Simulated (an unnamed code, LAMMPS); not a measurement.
## Hybrid functionals on glassy 73SiO2-23BaO-4TiO2 (mol %) (72 atoms)

Aim: see how levels and forces of glassy 73SiO2-23BaO-4TiO2 (mol %) (72 atoms) change from semilocal to hybrid functionals, and at what cost.

Method: Kohn-Sham DFT, PBE, PAW (set soft_2), plane waves, in the unnamed code.

Most raw output is cut from this account.

### 1. The structure

The cell holds 72 atoms: 19 Si, 6 Ba, 1 Ti and 46 O. Its edges and angles: a = 10.195 Å, b = 10.195 Å, c = 10.195 Å, α = 90.0°, β = 90.0°, γ = 90.0°. 72 atoms (19 Si, 6 Ba, 1 Ti, 46 O) placed at random at 3.15 g/cm³, melted at 4000 K for 10 ps at fixed volume with the Morse and Coulomb pair potential with partial charges (Pedone, Malavasi, Menziani, Cormack and Segre, J. Phys. Chem. B 110, 11780 (2006)). Quenched from 4000 K to 300 K at 8 K/ps and fixed volume, held 10 ps at zero pressure.

What the set-up can't give: The quench rate of 8 K/ps far exceeds what a furnace or splat quench reaches, so expect more defects and frozen-in strain than in a real sample. The starting topology of bonds comes from the classical model, and needn't be the one that DFT or experiment would give. Only the Γ point is sampled, in a cell whose shortest periodic width is 10 Å. No spin–orbit coupling is included, so levels derived from the heavy atoms are approximate.

### 2. Making the structure

A classical potential supplies the starting structure, since it reaches far longer times than DFT.

This step: classical MD, Morse and Coulomb pair potential with partial charges (Pedone, Malavasi, Menziani, Cormack and Segre, J. Phys. Chem. B 110, 11780 (2006)) (LAMMPS 22 Jul 2025 - Update 4).

The input, in.lmp:

```
# melt-quench of Si19Ba6Ti1O46
units metal
atom_style charge
boundary p p p
region box block 0 10.4112 0 10.4112 0 10.4112
create_box 4 box
mass 1 28.0850   # Si
mass 2 137.3270   # Ba
mass 3 47.8670   # Ti
mass 4 15.9990   # O
create_atoms 1 random 19 73422 NULL overlap 1.5 maxtry 2000
create_atoms 2 random 6 73429 NULL overlap 1.5 maxtry 2000
create_atoms 3 random 1 73436 NULL overlap 1.5 maxtry 2000
create_atoms 4 random 46 73443 NULL overlap 1.5 maxtry 2000
pair_style hybrid/overlay pedone 5.5 coul/long 8.0
pair_coeff * * coul/long
pair_coeff 1 4 pedone 0.340554 2.006700 2.100000 1   # Si-O
pair_coeff 2 4 pedone 0.065011 1.547596 3.393410 5   # Ba-O
pair_coeff 3 4 pedone 0.024235 2.254703 2.708943 1   # Ti-O
pair_coeff 4 4 pedone 0.042395 1.379316 3.618701 22   # O-O
set type 1 charge 2.4
set type 2 charge 1.2
set type 3 charge 2.4
set type 4 charge -1.2
kspace_style pppm 1.0e-4
neigh_modify delay 0 every 1 check yes
thermo_style custom step time temp pe press density
thermo_modify norm yes
timestep 0.002
thermo 100
min_style cg
minimize 1e-4 1e-4 200 2000
reset_timestep 0
velocity all create 4000 73423 mom yes dist gaussian
# [... 11 lines left out ...]
fix md all nvt temp 4000 300 0.2
run 231250 post no
unfix md
thermo 1666
fix md all npt temp 300 300 0.2 iso 0 0 2
run 5000 post no
unfix md
write_dump all custom glass.dump id type xs ys zs modify sort id
```

Run with:

```
$ lmp -in in.lmp -log none -nocite
```

### 3. Plane-wave single point

The first run fixes the reference, at a cutoff of 420 eV.

The input, input.yaml:

```yaml
crystal:
  lattice:
    - [10.19545, 0.0, 0.0]
    - [0.0, 10.19545, 0.0]
    - [0.0, 0.0, 10.19545]
  atoms:
    - { symbol: Si, position: [0.43851, 0.42906, 0.99125] }
    - { symbol: Si, position: [0.99815, 0.72121, 0.46472] }
    - { symbol: Si, position: [0.07016, 0.24369, 0.15557] }
    - { symbol: Si, position: [0.07931, 0.78138, 0.95596] }
    - { symbol: Si, position: [0.25374, 0.98865, 0.08087] }
    - { symbol: Si, position: [0.51261, 0.40362, 0.53105] }
    - { symbol: Si, position: [0.04975, 0.25431, 0.44189] }
    - { symbol: Si, position: [0.60048, 0.44349, 0.26081] }
[... 60 atom lines left out ...]
    - { symbol: O, position: [0.58278, 0.73338, 0.71436] }
    - { symbol: O, position: [0.95291, 0.29274, 0.81398] }
    - { symbol: O, position: [0.71732, 0.20658, 0.74946] }
    - { symbol: O, position: [0.68116, 0.91853, 0.99614] }
kpoints:
  mp_grid: { grid: [1, 1, 1] }
hamiltonian:
  xc: pbe
scf:
  occupations: { method: fixed }
output:
  forces: true
  stress: true
  populations: true
  dos:
    method: { smearing: { sigma: 0.08 } }
    de: 0.1
    projected: { site_lists: { Ba: [Ba], O: [O], Si: [Si], Ti: [Ti] } }
  eigenvalues: true
  write_density: true
  write_potential: true
  volumetric_format: npy
```

Run with:

```
$ dft run input.yaml --threads 4 --pin off --max-ram 8192MiB --backend cpu --events-out ev --progress --plain --runs-dir out
```

It took 6.8 s on 4 threads of Intel Xeon 6975P-C (Granite Rapids), shared host; peak memory 1.3 GiB.

The run gave:

```yaml
free_energy: -76460.4726 eV
free_energy_per_atom: -1061.9510 eV/atom
scf_cycles: 10
pressure: 4 GPa
r_m_s_force_component: 1.327 eV/Å
longest_force: 5.552 eV/Å
fermi_energy: 4.777 eV
spacing_of_highest_filled_and_lowest_empty_level: 2.663 eV
spilling_of_the_projection: 0.01336
```

The r.m.s. force component of 1.3 eV/Å and the pressure of 4.0 GPa set the scale for the differences below.

### 4. Functional HSE06

HSE06 mixes in a quarter of exact exchange at short range, which counters self-interaction, at a higher cost.

This step: Kohn-Sham DFT, HSE06, PAW (set soft_2), plane waves (unnamed code).

Edit input.yaml of step 3 so:

```diff
@@ -10,3 +10,3 @@
 hamiltonian:
-  xc: pbe
+  xc: hse06
 scf:
@@ -22,4 +22 @@
   eigenvalues: true
-  write_density: true
-  write_potential: true
-  volumetric_format: npy
```

Run time: 97 s. Hardware: 4 threads; peak memory 3 GiB; 6 min of CPU time.

The program notes that the exchange threshold is loose for the stress and the SCF threshold is loose for the stress.

Forces differ from the reference by 187 meV/Å r.m.s., 14 % of their size; the pressure by -4.3 GPa and the gap by +1.6 eV. It took 97 s and 19 cycles; the reference's time can't be set against it, since the two runs asked for unlike analyses.

Read from the output:

```
free energy                                      : -76494.1406 eV
free energy per atom                             : -1062.4186 eV/atom
SCF cycles                                       : 19
pressure                                         : -0.3053 GPa
r.m.s. force component                           : 1.281 eV/Å
longest force                                    : 5.79 eV/Å
Fermi energy                                     : 3.638 eV
gap (highest filled to lowest empty level) : 4.27 eV
spilling of the projection                       : 0.01314
```

Length of the force by element and coordination:

| element | coordination | atoms | mean length of the force (eV/Å) | spread | least | most |
| --- | --- | --- | --- | --- | --- | --- |
| Ba | all | 6 | 0.803 | 0.295 | 0.258 | 1.15 |
| Ba | 5 | 1 | 1.05 | 0 | 1.05 | 1.05 |
| Ba | 6 | 2 | 0.434 | 0.176 | 0.258 | 0.611 |
| Ba | 7 | 1 | 1.15 | 0 | 1.15 | 1.15 |
| Ba | 8 | 1 | 0.871 | 0 | 0.871 | 0.871 |
| Ba | 9 | 1 | 0.885 | 0 | 0.885 | 0.885 |
| O | all | 46 | 1.63 | 0.900 | 0.266 | 4.31 |
| O | 2 | 19 | 1.38 | 0.750 | 0.373 | 3.30 |
| O | 3 | 24 | 1.77 | 0.987 | 0.266 | 4.31 |
| O | 4 | 3 | 2.23 | 0.377 | 1.93 | 2.76 |
| Si | all | 19 | 2.81 | 1.31 | 0.515 | 5.79 |
| Ti | all | 1 | 2.70 | 0 | 2.70 | 2.70 |

Löwdin charges by element and coordination (they lack the spilled electrons, 0.077 e an atom on average):

| element | coordination | atoms | mean charge (e) | spread | least | most |
| --- | --- | --- | --- | --- | --- | --- |
| Ba | all | 6 | 1.87 | 0.0181 | 1.84 | 1.88 |
| Ba | 5 | 1 | 1.87 | 0 | 1.87 | 1.87 |
| Ba | 6 | 2 | 1.86 | 0.0215 | 1.84 | 1.88 |
| Ba | 7 | 1 | 1.85 | 0 | 1.85 | 1.85 |
| Ba | 8 | 1 | 1.88 | 0 | 1.88 | 1.88 |
| Ba | 9 | 1 | 1.88 | 0 | 1.88 | 1.88 |
| O | all | 46 | -0.886 | 0.084 | -1.08 | -0.771 |
| O | 2 | 19 | -0.856 | 0.0591 | -1.00 | -0.798 |
| O | 3 | 24 | -0.896 | 0.0834 | -1.08 | -0.771 |
| O | 4 | 3 | -0.994 | 0.110 | -1.08 | -0.839 |
| Si | all | 19 | 1.76 | 0.0531 | 1.65 | 1.84 |
| Ti | all | 1 | 1.64 | 0 | 1.64 | 1.64 |

Density of states as counts of states in windows of 1 eV (from the Fermi level), total and the larger projections:

| from (eV) | to (eV) | total | O p | Si p |
| --- | --- | --- | --- | --- |
| -10 | -9 | 8.4 | 5.8 | 0.7 |
| -9 | -8 | 13.0 | 9.4 | 1.6 |
| -8 | -7 | 15.2 | 11.5 | 2.6 |
| -7 | -6 | 17.1 | 13.2 | 2.8 |
| -6 | -5 | 23.8 | 19.3 | 2.2 |
| -5 | -4 | 40.2 | 34.7 | 2.4 |
| -4 | -3 | 43.4 | 39.4 | 1.5 |
| -3 | -2 | 41.8 | 38.9 | 0.9 |
| -2 | -1 | 35.2 | 33.0 | 0.6 |
| -1 | 0 | 27.6 | 25.8 | 0.7 |
| 0 | 1 | 1.0 | 1.0 | 0.0 |
| 1 | 4 | 0.0 | 0.0 | 0.0 |
| 4 | 5 | 8.0 | 1.1 | 0.2 |

The curve was stored every 0.100 eV, coarse against its broadening of 0.08 eV, so these counts are rough.

With fixed occupations the program's Fermi level is the highest filled level; weight inside the gap is the broadening of levels at its edges.

Between -26 and -10 eV lie 137 more states.

The stored curve holds about 404 of the 424 electrons; the rest, give or take the few that broadening carries across the Fermi level, lie in deeper levels below its range.

The levels nearest the highest filled one (over half full), pooled over k-points and spins:

```
level less the highest filled one (eV)  occupation
                                -0.325           2
                                -0.263           2
                                -0.182           2
                                -0.152           2
                               -0.0258           2
                                     0           2
                                  4.27           0
                                  4.32           0
                                  4.42           0
                                  4.76           0
                                  5.24           0
                                  6.33           0
```

### 5. Functional r2SCAN (500 eV)

The meta-GGA r2SCAN uses the kinetic energy density as well as the density and its gradient. Besides, the cutoff goes from 420 to 500 eV.

This step: Kohn-Sham DFT, r2SCAN, PAW (set soft_2), plane waves (unnamed code).

Edit input.yaml of step 4 so:

```diff
@@ -10,3 +10,3 @@
 hamiltonian:
-  xc: hse06
+  xc: r2scan
 scf:
```

It took 18 s on 4 threads; peak memory 2.7 GiB.

Forces differ from the reference by 156 meV/Å r.m.s., 12 % of their size; the pressure by -4.2 GPa and the gap by +0.33 eV. It took 18 s and 10 cycles; the reference's time can't be set against it, since the two runs asked for unlike analyses.

### 6. Functional LDA

LDA has no gradient correction and tends to overbind.

This step: Kohn-Sham DFT, LDA, PAW (set soft_2), plane waves (unnamed code).

Edit input.yaml of step 5 so:

```diff
@@ -10,3 +10,3 @@
 hamiltonian:
-  xc: r2scan
+  xc: lda
 scf:
```

The job ended after 6.4 s (4 threads; peak memory 1.2 GiB; 23 s of CPU time).

Forces differ from the reference by 168 meV/Å r.m.s., 13 % of their size; the pressure by -6.8 GPa and the gap by -0.023 eV.

### 7. Functional PBE0

PBE0 mixes in a quarter of exact exchange at all ranges.

This step: Kohn-Sham DFT, PBE0, PAW (set soft_2), plane waves (unnamed code).

Edit input.yaml of step 6 so:

```diff
@@ -10,3 +10,3 @@
 hamiltonian:
-  xc: lda
+  xc: pbe0
 scf:
```

Run time: 99 s. Hardware: 4 threads; peak memory 3 GiB.

Forces differ from the reference by 191 meV/Å r.m.s., 14 % of their size; the pressure by -4.4 GPa and the gap by +2.4 eV. It took 99 s and 18 cycles; the reference's time can't be set against it, since the two runs asked for unlike analyses.

### 8. Functional PBEsol

PBEsol restores the gradient expansion of exchange for slowly varying densities and usually gives shorter bonds in solids than PBE.

This step: Kohn-Sham DFT, PBEsol, PAW (set soft_2), plane waves (unnamed code).

Edit input.yaml of step 7 so:

```diff
@@ -10,3 +10,3 @@
 hamiltonian:
-  xc: pbe0
+  xc: pbesol
 scf:
```

It took 6.5 s on 4 threads; peak memory 1.3 GiB; 23 s of CPU time.

Forces differ from the reference by 55 meV/Å r.m.s., 4.1 % of their size; the pressure by -3.0 GPa and the gap by +0.0058 eV.

### 9. Functional B3LYP

B3LYP mixes in a fifth of exact exchange at all ranges, with LYP correlation.

This step: Kohn-Sham DFT, B3LYP, PAW (set soft_2), plane waves (unnamed code).

Edit input.yaml of step 8 so:

```diff
@@ -10,3 +10,3 @@
 hamiltonian:
-  xc: pbesol
+  xc: b3lyp
 scf:
```

Run time: 96 s. Hardware: 4 threads; peak memory 3 GiB; 5.9 min of CPU time.

Forces differ from the reference by 187 meV/Å r.m.s., 14 % of their size; the pressure by -2.5 GPa and the gap by +1.9 eV. It took 96 s and 18 cycles; the reference's time can't be set against it, since the two runs asked for unlike analyses.

### 10. A run with a doubtful setting

The input is spoilt on purpose; the run shows how that looks.

This step: Kohn-Sham DFT, PBE, PAW (set soft_2), plane waves (unnamed code).

input.yaml, the sections that differ from step 9:

```yaml
hamiltonian:
  xc: pbe
scf:
  occupations: { method: fixed }
  max_iter: 60
output:
  forces: true
ENCUT: 60
# crystal, kpoints: as in step 9
```

Run time: 0.02 s. Hardware: 4 threads; peak memory 0.028 GiB.

The run ended with an error.

The program's message: “Error: YAML parse error: error: line 88 column 1: unknown field `ENCUT`, expected one of crystal, accuracy, basis, kpoints, hamiltonian, magnetization, projection, total_charge, correlation, batch, ef …”

The fault in the input: a keyword of another program (ENCUT = 60). The fix is to take the foreign keyword out.

### 11. Other settings

Changed here: scf.mixing.algorithm = "anderson", scf.mixing.beta = 0.3 and scf.mixing.ndim = 2.

input.yaml, the sections that differ from step 10:

```yaml
scf:
  occupations: { method: fixed }
  mixing: { algorithm: anderson, beta: 0.3, ndim: 2 }
output:
  forces: true
  stress: true
  populations: true
  dos:
    method: { smearing: { sigma: 0.08 } }
    de: 0.1
    projected: { site_lists: { Ba: [Ba], O: [O], Si: [Si], Ti: [Ti] } }
  eigenvalues: true
# crystal, kpoints, hamiltonian: as in step 10
```

Wall time 7.7 s (4 threads); peak memory 1.3 GiB.

Forces differ from the reference by 0.024 meV/Å r.m.s., 0.0018 % of their size.

### 12. Cost against change

Differences are against the plane-wave reference (Kohn-Sham DFT, PBE, PAW (set soft_2), plane waves), whose r.m.s. force component is 1.33 eV/Å. Energies are set beside the reference only for runs with its functional, potentials and electron count. Times are for 4 threads of Intel Xeon 6975P-C (Granite Rapids), shared host. The reference's time includes grids, which some other runs skip.

```csv
run,"Δ force, r.m.s. (meV/Å)",share of r.m.s. force (%),Δ energy (meV/atom),Δ pressure (GPa),Δ gap (eV),cycles,time,host memory (GiB)
reference,-,-,-,-,-,10,6.8 s,1.3
functional HSE06,187,14.1,-,-4.31,1.61,19,97 s,3.0
functional r2SCAN (500 eV),156,11.8,-,-4.17,0.335,10,18 s,2.7
functional LDA,168,12.6,-,-6.85,-0.0226,11,6.4 s,1.2
functional PBE0,191,14.4,-,-4.41,2.39,18,99 s,3.0
functional PBEsol,54.7,4.12,-,-2.96,0.0058,11,6.5 s,1.3
functional B3LYP,187,14.1,-,-2.46,1.86,18,96 s,3.0
"scf.mixing.algorithm = "anderson", scf.mixing.beta = 0.3 and scf.mixing.ndim = 2",0.024,0.0018,0,0,2.0e-4,16,7.7 s,1.3
```

### 13. What the reference run shows

The comparisons rest on this run, so its electronic structure is set out here.

Length of the force by element:

```csv
element,coordination,atoms,mean length of the force (eV/Å),spread,least,most
Ba,all,6,0.773,0.287,0.249,1.10
O,all,46,1.84,0.95,0.340,4.48
Si,all,19,2.74,1.25,0.522,5.55
Ti,all,1,2.65,0,2.65,2.65
```

Löwdin charges by element (they lack the spilled electrons, 0.079 e an atom on average):

| element | coordination | atoms | mean charge (e) | spread | least | most |
| --- | --- | --- | --- | --- | --- | --- |
| Ba | all | 6 | 1.85 | 0.0194 | 1.82 | 1.87 |
| O | all | 46 | -0.852 | 0.0835 | -1.05 | -0.721 |
| Si | all | 19 | 1.70 | 0.0529 | 1.59 | 1.78 |
| Ti | all | 1 | 1.45 | 0 | 1.45 | 1.45 |

Density of states as counts of states in windows of 1 eV (from the Fermi level), total and the larger projections:

```
from (eV)  to (eV)  total   O p  Si p
      -10       -9    8.1   5.3   0.5
       -9       -8   10.3   7.1   1.0
       -8       -7   16.1  11.8   2.5
       -7       -6   21.2  16.1   3.8
       -6       -5   19.3  15.2   2.0
       -5       -4   32.9  27.8   2.4
       -4       -3   45.1  40.0   2.1
       -3       -2   46.9  43.0   1.2
       -2       -1   40.8  38.2   0.8
       -1        0   29.2  27.3   0.8
        0        1    2.1   2.0   0.1
        1        2    0.0   0.0   0.0
        2        3    6.0   1.0   0.1
        3        4    4.0   0.4   0.2
        4        5    5.2   0.4   0.9
```

The curve was stored every 0.10 eV, coarse against its broadening of 0.08 eV, so these counts are rough.

With fixed occupations the program's Fermi level is the highest filled level; weight inside the gap is the broadening of levels at its edges.

Between -26 and -10 eV lie 139 more states.

The levels nearest the highest filled one (over half full), pooled over k-points and spins:

| level less the highest filled one (eV) | occupation |
| --- | --- |
| -0.306 | 2 |
| -0.221 | 2 |
| -0.152 | 2 |
| -0.140 | 2 |
| -0.0267 | 2 |
| 0 | 2 |
| 2.66 | 0 |
| 2.73 | 0 |
| 2.84 | 0 |
| 3.19 | 0 |
| 3.62 | 0 |
| 4.68 | 0 |

Valence density in the bc plane at fractional x = 0.087, with atoms of Si and Ba and O within 0.2 Å of it. It is the smooth field of the valence electrons, not physical close to the nuclei.

Values in e/Å³, 13 rows by 16 columns, each cell a mean:
```
0.0 0.0 0.0 0.0 0.1 0.4 0.6 0.3 0.5 3.0 3.6 0.8 0.2 0.3 0.2 0.0
0.0 0.0 0.0 0.0 0.0 0.1 0.1 0.2 0.2 0.2 0.2 0.3 1.2 1.1 0.2 0.0
0.8 0.6 0.1 0.0 0.1 0.1 0.2 0.4 0.2 0.0 0.0 0.4 3.8 3.6 0.5 0.4
0.8 1.2 0.4 0.1 0.0 0.1 0.1 0.2 0.1 0.0 0.0 0.1 0.7 0.7 0.3 1.1
1.1 1.0 0.3 0.1 0.3 0.5 0.2 0.1 0.0 0.1 0.1 0.1 0.0 0.0 0.1 0.8
0.3 0.3 0.1 0.2 1.5 2.6 0.5 0.1 0.2 1.8 2.0 0.3 0.1 0.3 0.3 0.2
0.5 2.2 1.5 0.4 0.7 0.8 0.2 0.0 0.3 3.1 3.5 0.7 0.7 3.8 2.9 0.4
0.7 4.0 2.6 0.5 0.4 0.4 0.1 0.0 0.1 0.3 0.4 0.3 0.5 2.7 2.1 0.4
0.1 0.4 0.3 0.4 2.6 3.4 0.5 0.1 0.1 0.1 0.2 0.2 0.1 0.1 0.1 0.1
0.0 0.0 0.1 0.4 2.4 3.1 0.4 0.1 0.1 0.1 0.1 0.1 0.0 0.0 0.0 0.0
0.0 0.2 0.4 0.3 0.3 0.4 0.1 0.0 0.0 0.1 0.0 0.0 0.0 0.0 0.0 0.0
0.1 0.3 0.6 0.3 0.4 1.8 1.7 0.3 0.1 0.1 0.1 0.1 0.1 0.2 0.2 0.1
0.0 0.1 0.1 0.1 0.4 3.7 4.1 0.7 0.4 2.4 2.9 0.5 0.3 0.6 0.3 0.1
```
Columns run along b (10.2 Å), rows up along c (10.2 Å). Atoms in or near the plane, at fractional coordinates: Si at (0.24, 0.16), Si at (0.78, 0.96), Ba at (0.03, 0.70), O at (0.62, 0.99), O at (0.37, 0.05), O at (0.10, 0.44), O at (0.62, 0.52), O at (0.31, 0.30), O at (0.80, 0.80), O at (0.86, 0.46).

[end of part 1 of 2]

[Logs are printed without paths, hosts, clocks, repeated set-up lines and the standing remarks that a program may print on its own settings, such as how far it seeks lower states.]

[Hosts, paths, dates, database ids (printed as entryN), source tags and the programs' standing remarks are cut or masked in the printed files.]
